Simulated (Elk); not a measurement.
# KMnF3: moments or none, part 2 of 2

Wanted: the moments of KMnF3 and the energy gained by spin polarisation.

Elk 11.2.3 (patched build); PBE with U = 3.30 eV, J = 0.90 eV on Mn d; all-electron APW+lo, Dirac cores, scalar-relativistic bands.

So far. Step 2 (Order 1, typed as ferro +): After 20 cycles the largest moment stands at 4.52 μB.

## (3) Start 2: no spin polarisation

A run without seeds gives the energy of the state without moments.

elk.in

```
tasks
  0

xctype
  20

rgkmax
  7.0

nempty
  12

swidth
  0.003

epsengy
  1e-05

maxscl
  100

lmaxi
  3

sppath
  './'

avec
  7.91662965389 0.00000000000 0.00000000000
  0.00000000000 7.91662965389 0.00000000000
  0.00000000000 0.00000000000 7.91662965389

atoms
  3
  'K.in'
  1
  0.5000000000 0.5000000000 0.5000000000   0.000000 0.000000 0.000000
  'Mn.in'
  1
  0.0000000000 0.0000000000 0.0000000000   0.000000 0.000000 0.000000
  'F.in'
  3
  0.5000000000 0.0000000000 0.0000000000   0.000000 0.000000 0.000000
  0.0000000000 0.5000000000 0.0000000000   0.000000 0.000000 0.000000
  0.0000000000 0.0000000000 0.5000000000   0.000000 0.000000 0.000000

ngridk
  6 6 6

dft+u
  1 1
  2 2 0.121273 0.033074
```

Command:

```console
$ OMP_NUM_THREADS=2 elk
```

Numbers of over 12 decimals in the logs are rounded to 6 here.

The log of the run:

```text
Warning(gndstate): forces or DFT+U at lmaxo under 8 : 6
  [figures from our tests cut]: type lmaxo 8 and lmaxapw 10

--- INFO.OUT ---
┌─────────────────────────┐
│ Elk code version 11.2.3 │
└─────────────────────────┘

All units are atomic (Hartree, Bohr, etc.)

┌─────────────────────────────────────────────────┐
│ Ground-state run starting from atomic densities │
└─────────────────────────────────────────────────┘

Lattice vectors :
   7.916629654       0.000000000       0.000000000
   0.000000000       7.916629654       0.000000000
   0.000000000       0.000000000       7.916629654

Species : 1 (K)
 parameters loaded from : K.in
 name : potassium
 nuclear charge    :   -19.00000000
 electronic charge :    19.00000000
 atomic mass :    71271.84090
 muffin-tin radius :    2.400000000
 number of radial points in muffin-tin :    993
 inner part over the whole radius :   0.9891652203E-02
 number on inner part of muffin-tin    :    697
 approximate nuclear radius :   0.6514746337E-04
 number of mesh points to nuclear radius :    319
 atomic positions (lattice), magnetic fields (Cartesian) :
  1 :   0.00000000  0.00000000  0.00000000    0.00000000  0.00000000  0.00000000

Species : 2 (Mn)
 parameters loaded from : Mn.in
 name : manganese
 nuclear charge    :   -25.00000000
 electronic charge :    25.00000000
 atomic mass :    100145.9370
 muffin-tin radius :    2.131808087
 number of radial points in muffin-tin :    993
 inner part over the whole radius :   0.9991345988E-02
 number on inner part of muffin-tin    :    698
 approximate nuclear radius :   0.7074591925E-04
 number of mesh points to nuclear radius :    332
 atomic positions (lattice), magnetic fields (Cartesian) :
  1 :   0.50000000  0.50000000  0.50000000    0.00000000  0.00000000  0.00000000

Species : 3 (F)
 parameters loaded from : F.in
 name : fluorine
 nuclear charge    :   -9.000000000
 electronic charge :    9.000000000
 atomic mass :    34631.97045
 muffin-tin radius :    1.776506740
 number of radial points in muffin-tin :    593
 inner part over the whole radius :   0.9817070410E-02
 number on inner part of muffin-tin    :    408
 approximate nuclear radius :   0.5278478738E-04
 number of mesh points to nuclear radius :    176
 atomic positions (lattice), magnetic fields (Cartesian) :
  1 :   0.00000000  0.50000000  0.50000000    0.00000000  0.00000000  0.00000000
  2 :   0.50000000  0.00000000  0.50000000    0.00000000  0.00000000  0.00000000
  3 :   0.50000000  0.50000000  0.00000000    0.00000000  0.00000000  0.00000000

Total number of atoms per unit cell :    5
Total muffin-tin volume :    168.9425637
 ratio of muffin-tin to unit cell volume :   0.3405007666

Spin treatment :
 spin-unpolarised

Number of Bravais lattice symmetries :   48
Number of crystal symmetries         :   48
Crystal has inversion symmetry
Real symmetric eigensolver will be used

k-point grid :      6     6     6
k-point offset :    0.000000000       0.000000000       0.000000000
k-point set is reduced with full crystal symmetry group
Total number of k-points :       20

Muffin-tin radius times maximum |G+k| :    7.000000000
 using average radius
Maximum |G+k| for APW functions       :    3.549217602
Maximum (1/2)|G+k|²                   :    6.298472792
Maximum |G| for potential and density :    12.00000000
Constant for pseudocharge density :    7
 order of it for each species :   14  14  14
 order of it for pair densities of each species (exact exchange by exxq0 0: 14) :   14  11   7
Radial integration step length :    1

G-vector grid sizes :     32    32    32
Number of G-vectors :    14411

Maximum angular momentum used for
 APW functions            :    8
 outer part of muffin-tin :    6
 inner part of muffin-tin :    3

Number of empty states         :     60
Total number of valence states :     83
Total number of core states    :     26

Third-order local-orbitals added for an l without core states : T
Total number of local-orbitals :     64

Exchange-correlation functional :     20     0     0
 Perdew-Burke-Ernzerhof, Phys. Rev. Lett. 77, 3865 (1996)
 gradient requirement :    1
 generalised gradient approximation (GGA)

DFT+U calculation
 fully localised limit (FLL)
 see Phys. Rev. B 52, R5467 (1995)
 species : 2 (Mn), l = 2, U =   0.12127300, J =   0.03307400

Smearing type :    3
 Fermi-Dirac
Smearing width :   0.3000000000E-02
Effective electronic temperature (K) :    947.3250744

Mixing type :    3
 Broyden mixing, J. Phys. A: Math. Gen. 17, L317 (1984)

Kohn-Sham potential initialised from atomic data

┌──────────────────────────────┐
│ Self-consistent loop started │
└──────────────────────────────┘

┌─────────────────┐
│ Loop number : 1 │
└─────────────────┘

Energies :
 Fermi                       :     0.10018278695300E-01
 sum of occupied eigenvalues :     -1183.6077843724
 electron kinetic            :      2081.5152333577
 core electron kinetic       :      1849.2118088536
 Coulomb                     :     -4025.2713694973
 Coulomb potential           :     -3102.8478887097
 nuclear-nuclear             :     -332.15896609180
 electron-nuclear            :     -4293.0713579932
 Hartree                     :      599.95895458772
 Madelung                    :     -2473.8474251425
 xc potential                :     -162.27512902038
 exchange                    :     -114.55836057892
 correlation                 :     -2.804902
 DFT+U                       :     0.139232
 electron entropic           :    -0.71770812222240E-02
 total energy                :     -2060.9873437413

Density of states at Fermi energy :    248.9294575
 (states/Hartree/unit cell)

Estimated indirect band gap :   0.1630207043E-02
 from k-point 17 to k-point 1
Estimated direct band gap   :   0.2559127562E-02
 at k-point 18

Charges :
 core                        :    26.00000000
 valence                     :    45.00000000
 interstitial                :    4.181154412
 muffin-tins (core leakage)
  species : 1 (K)
   atom 1                    :    17.51822946     ( -0.1025029572E-06)
  species : 2 (Mn)
   atom 1                    :    22.95989939     ( -0.2178037324E-06)
  species : 3 (F)
   atom 1                    :    8.780238914     ( -0.2854908665E-06)
   atom 2                    :    8.780238914     ( -0.2854908665E-06)
   atom 3                    :    8.780238914     ( -0.2854908665E-06)
 total in muffin-tins        :    66.81884559
 total calculated charge     :    70.99963775
 total charge                :    71.00000000
 error                       :   0.3622459436E-03

[... earlier loops left out ...]

┌──────────────────┐
│ Loop number : 20 │
└──────────────────┘

Energies :
 Fermi                       :     0.115398
 sum of occupied eigenvalues :     -1174.5586076040
 electron kinetic            :      2078.4924652885
 core electron kinetic       :      1848.8704620094
 Coulomb                     :     -4022.1944233261
 Coulomb potential           :     -3101.7498921598
 nuclear-nuclear             :     -332.15896609180
 electron-nuclear            :     -4287.9150957271
 Hartree                     :      597.87963849280
 Madelung                    :     -2471.3194772462
 xc potential                :     -151.30118073266
 exchange                    :     -114.14386293749
 correlation                 :     -2.803299
 DFT+U                       :     0.151454
 electron entropic           :    -0.52791842774099E-02
 total energy                :     -2060.5029447810

Density of states at Fermi energy :    183.8167871
 (states/Hartree/unit cell)

Estimated indirect band gap :   0.2751733401E-02
 from k-point 17 to k-point 18
Estimated direct band gap   :   0.2924388875E-02
 at k-point 18

Charges :
 core                        :    26.00000000
 valence                     :    45.00000000
 interstitial                :    4.467274562
 muffin-tins (core leakage)
  species : 1 (K)
   atom 1                    :    17.58887915     ( -0.1018164255E-06)
  species : 2 (Mn)
   atom 1                    :    23.07166059     ( -0.2178035352E-06)
  species : 3 (F)
   atom 1                    :    8.624061898     ( -0.2854700045E-06)
   atom 2                    :    8.624061898     ( -0.2854700045E-06)
   atom 3                    :    8.624061898     ( -0.2854700045E-06)
 total in muffin-tins        :    66.53272544
 total calculated charge     :    70.99964224
 total charge                :    71.00000000
 error                       :   0.3577575918E-03

┌──────────────────────────────┐
│ Self-consistent loop stopped │
└──────────────────────────────┘

Warning : forces or DFT+U at lmaxo under 8 : 6

Wrote STATE.OUT
```

Elapsed: 66 s, on 2 threads of Arm Neoverse V2, shared host; peak memory 0.19 GiB.

Numbers from this step:

```yaml
density_of_states_at_the_fermi_level: 6.755 states/eV/cell
final_state: non-magnetic (no spin polarisation)
```

It lies 3860 meV a seeded atom over the first start.

## (4) Another try

An input with a fault is tried, to see how the program answers.

elk.in

```
tasks
  0

xctype
  20

rgkmax
  7.0

nempty
  12

swidth
  0.003

reducebf
  0.6

epsengy
  1e-05

maxscl
  50

lmaxi
  3

spinpol
  .true.

sppath
  './'

scale
  1.88972612

avec
  7.91662965389 0.00000000000 0.00000000000
  0.00000000000 7.91662965389 0.00000000000
  0.00000000000 0.00000000000 7.91662965389

atoms
  3
  'K.in'
  1
  0.5000000000 0.5000000000 0.5000000000   0.000000 0.000000 0.000000
  'Mn.in'
  1
  0.0000000000 0.0000000000 0.0000000000   0.000000 0.000000 -0.450000
  'F.in'
  3
  0.5000000000 0.0000000000 0.0000000000   0.000000 0.000000 0.000000
  0.0000000000 0.5000000000 0.0000000000   0.000000 0.000000 0.000000
  0.0000000000 0.0000000000 0.5000000000   0.000000 0.000000 0.000000

ngridk
  6 6 6

dft+u
  1 1
  2 2 0.121273 0.033074
```

Command:

```console
$ OMP_NUM_THREADS=2 elk
```

The log of the run:

```text
┌─────────────────────────┐
│ Elk code version 11.2.3 │
└─────────────────────────┘

All units are atomic (Hartree, Bohr, etc.)

┌─────────────────────────────────────────────────┐
│ Ground-state run starting from atomic densities │
└─────────────────────────────────────────────────┘

Lattice vectors :
   14.96026184       0.000000000       0.000000000
   0.000000000       14.96026184       0.000000000
   0.000000000       0.000000000       14.96026184

Species : 1 (K)
 muffin-tin radius :    2.400000000
 atomic positions (lattice), magnetic fields (Cartesian) :
  1 :   0.00000000  0.00000000  0.00000000    0.00000000  0.00000000  0.00000000

Species : 2 (Mn)
 muffin-tin radius :    2.400000000
 atomic positions (lattice), magnetic fields (Cartesian) :
  1 :   0.50000000  0.50000000  0.50000000    0.00000000  0.00000000 -0.45000000

Species : 3 (F)
 muffin-tin radius :    2.000000000
 atomic positions (lattice), magnetic fields (Cartesian) :
  1 :   0.00000000  0.50000000  0.50000000    0.00000000  0.00000000  0.00000000
  2 :   0.50000000  0.00000000  0.50000000    0.00000000  0.00000000  0.00000000
  3 :   0.50000000  0.50000000  0.00000000    0.00000000  0.00000000  0.00000000

Total number of atoms per unit cell :    5
Total muffin-tin volume :    216.3426365
 ratio of muffin-tin to unit cell volume :   0.6461368852E-01

Spin treatment :
 spin-polarised
 global magnetic field (Cartesian) :    0.000000000       0.000000000       0.000000000
 collinear magnetisation in z-direction

Number of Bravais lattice symmetries :   48
Number of crystal symmetries         :   48
Crystal has inversion symmetry
Real symmetric eigensolver will be used

k-point grid :      6     6     6
k-point offset :    0.000000000       0.000000000       0.000000000
k-point set is reduced with full crystal symmetry group
Total number of k-points :       20

Muffin-tin radius times maximum |G+k| :    7.000000000
 using average radius
Maximum |G+k| for APW functions       :    3.240740741
Maximum (1/2)|G+k|²                   :    5.251200274
Maximum |G| for potential and density :    12.00000000
Constant for pseudocharge density :    7
 order of it for each species :   14  14  14
 order of it for pair densities of each species (exact exchange by exxq0 0: 14) :   12  12   8
Radial integration step length :    1

G-vector grid sizes :     60    60    60
Number of G-vectors :    97569

Maximum angular momentum used for
 APW functions            :    8
 outer part of muffin-tin :    6

Number of empty states         :     60
Total number of valence states :    166
Total number of core states    :     26

Third-order local-orbitals added for an l without core states : T
Total number of local-orbitals :     64

Exchange-correlation functional :     20     0     0
 Perdew-Burke-Ernzerhof, Phys. Rev. Lett. 77, 3865 (1996)
 gradient requirement :    1
 generalised gradient approximation (GGA)

DFT+U calculation
 fully localised limit (FLL)
 see Phys. Rev. B 52, R5467 (1995)
 species : 2 (Mn), l = 2, U =   0.12127300, J =   0.03307400

Smearing type :    3
 Fermi-Dirac
Smearing width :   0.3000000000E-02
Effective electronic temperature (K) :    947.3250744

Mixing type :    3
 Broyden mixing, J. Phys. A: Math. Gen. 17, L317 (1984)

Kohn-Sham potential initialised from atomic data

┌──────────────────────────────┐
│ Self-consistent loop started │
└──────────────────────────────┘

[... earlier loops left out ...]

┌──────────────────┐
│ Loop number : 10 │
└──────────────────┘

[key lines of the parts left out:]
total energy                :     -2058.8484370521
```

It took 5 min on 2 threads; peak memory 0.62 GiB.

The run was cut off at its time limit.

The fault put into the input: lattice vectors scaled to bohr twice.

The vectors were already in bohr, so the added factor sets the atoms 1.89 times too far apart.

## (5) Ranking

These are free energies at a smearing of 0.0816 eV, so its entropy term is in the differences. They are divided by the number of seeded atoms, so that cells of unlike size compare.

Orders:

```tsv
start	final state	typed order kept	energy over the lowest (meV a seeded atom)	largest sphere moment (μB)	net moment (μB a primitive cell)	DOS at the Fermi level (states/eV a primitive cell)	mesh matched	CPU time (s)
ferro +	ferromagnetic	yes	0	4.518	5	0	yes	368.2
no spin polarisation	non-magnetic	-	3860	0	0	6.755	yes	130.6
```

## (6) Results

```yaml
lower_run: with moments
largest_site_moment: 4.52 μB
run_without_spin_seeds_over_the_lowest: 3860 meV a seeded atom
```

In words: The crystal holds moments, up to 4.52 μB, and gains 3860 meV a seeded atom by them. Under a U a spinless open shell is left with part-filled orbitals, which the U penalises, so its energy is no clean measure of what the moments gain. No antiferromagnetic order was tried, so the session says nothing on how the moments order. With a GGA and lmaxo under 10 this build's totals carry angular errors that reach some ten meV an atom in oxides, so smaller differences are in doubt.

[Logs and program files are shortened in this print: banners, set-up blocks, solver, clock and traceback lines can be left out without a mark of their own.]

[Logs are printed without paths, hosts, clocks, repeated set-up lines and the standing remarks that a program may print on its own settings, such as how far it seeks lower states.]

[Hosts, paths, dates, database ids (printed as entryN), source tags and the programs' standing remarks are cut or masked in the printed files.]

[Where a cell is said to come from a database of computed structures, the database is the Materials Project.]
